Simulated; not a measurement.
Records of electronic-structure calculations.

```xyz
2
Lattice="2.729 0.000 0.000 -1.364 2.363 0.000 0.000 0.000 4.309" Properties=species:S:1:pos:R:3 pbc="T T T" subject="Os (P6_3/mmc, 2 atoms in the cell): from the cell to its phonons" method="DFT PBEsol, scalar-relativistic, plane waves, PAW" program="unnamed code" settings_of_one_run="cutoff 420 eV, 21×21×12 k-mesh, Methfessel-Paxton occupations, smearing width 0.2 eV" cost="3 runs, 44 s in all on 4 threads of Arm Neoverse V2, shared host (the runs of this entry)" notes="With no gap, or one that is small against the smearing, the frequencies hang on the k mesh and the smearing, most of all near Kohn anomalies. Spin-orbit coupling is left out, which can matter for the heavy elements here. These are harmonic frequencies at zero temperature: anharmonic shifts, linewidths and thermal expansion are left out." space_group_after_relaxation_within_0p01_a="P6_3/mmc" volume_per_atom="13.9 Å³" electronic_character="no gap on this mesh" highest_optical_mode_at_the_zone_centre_no_lo_to_term="223 cm⁻¹" lowest_optical_zone_centre_mode="166 cm⁻¹" imaginary_modes_at_gamma_the_only_wavevector_solved="none"
Os    0.000    1.575    1.077
Os    1.364    0.788    3.231
```

[Logs are printed without paths, hosts, clocks, repeated set-up lines and the standing remarks that a program may print on its own settings, such as how far it seeks lower states.]

[Hosts, paths, dates, database ids (printed as entryN), source tags and the programs' standing remarks are cut or masked in the printed files.]
